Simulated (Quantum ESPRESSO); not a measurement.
## Li2O: electronic free energy of the static lattice less the lowest against volume, fitted and tested on a withheld row

System: Li2O, 2 Li and 1 O in the cell, space group Fm-3m. From the study “Li2O (Fm-3m): how pressure shifts the optical phonon”.

Method: DFT PBE, scalar-relativistic, plane waves, GBRV ultrasoft pseudopotentials (Quantum ESPRESSO 7.5). Settings shared by all rows: cutoff 55 Ry, 8×8×8 k-mesh, fixed occupations, SCF threshold 1.00e-12 Ry.

Each row is one run; the cell is scaled evenly and the fractional positions agree within 0.0002.

Results; the value marked ? is withheld (times on 4 MPI ranks of AMD EPYC 9B45 (Zen 5), shared host):

| volume (Å³/atom) | electronic free energy of the static lattice less the lowest (meV/atom) | time |
| --- | --- | --- |
| 7.7554 | 8.191 | 3.2 s |
| 8.0029 | 1.960 | 2.5 s |
| 8.2505 | 0.000 | 2.5 s |
| 8.498 | ? | 2.5 s |
| 8.7455 | 6.642 | 2.7 s |

**Question.** What electronic free energy of the static lattice less the lowest should the row at volume = 8.498 Å³/atom hold? Fit a suitable law to the other rows.

**Law.** Energy against volume follows the Birch–Murnaghan form, which is a polynomial in the Eulerian strain: second order (which fixes B′ at 4), a parabola in t = (V/8.2505)^(−2/3) − 1. In symbols, E = c0 + c1 t + c2 t², with electronic free energy of the static lattice less the lowest in meV/atom.

**Fit.** Least squares on 4 rows gives c0 = 0.0031033, c1 = 0.85797 and c2 = 4595.86.

| volume (Å³/atom) | t | computed | fit | computed − fit |
| --- | --- | --- | --- | --- |
| 7.7554 | 0.042119 | 8.191 | 8.1924 | -0.0014 |
| 8.0029 | 0.020521 | 1.960 | 1.9561 | 0.0039 |
| 8.2505 | 0 | 0.000 | 0.0031 | -0.0031 |
| 8.7455 | -0.038099 | 6.642 | 6.6414 | 0.0006 |

The slope vanishes at t = -9.33e-5, so the minimum lies at V = 8.2505 × (1 + t)^(−3/2) = 8.252 Å³/atom. There B = V d²E/dV² = (4/9)(1 + t)² (d²E/dt²) / V = 79.3 GPa.

**Prediction.** At volume = 8.498 Å³/atom, t = -0.019512, so the law predicts 1.7361 meV/atom. The computed value is 1.732 meV/atom, 0.0041 below the prediction. The row lies between fitted rows, so this is an interpolation.

[Hosts, paths, dates, database ids (printed as entryN), source tags and the programs' standing remarks are cut or masked in the printed files.]
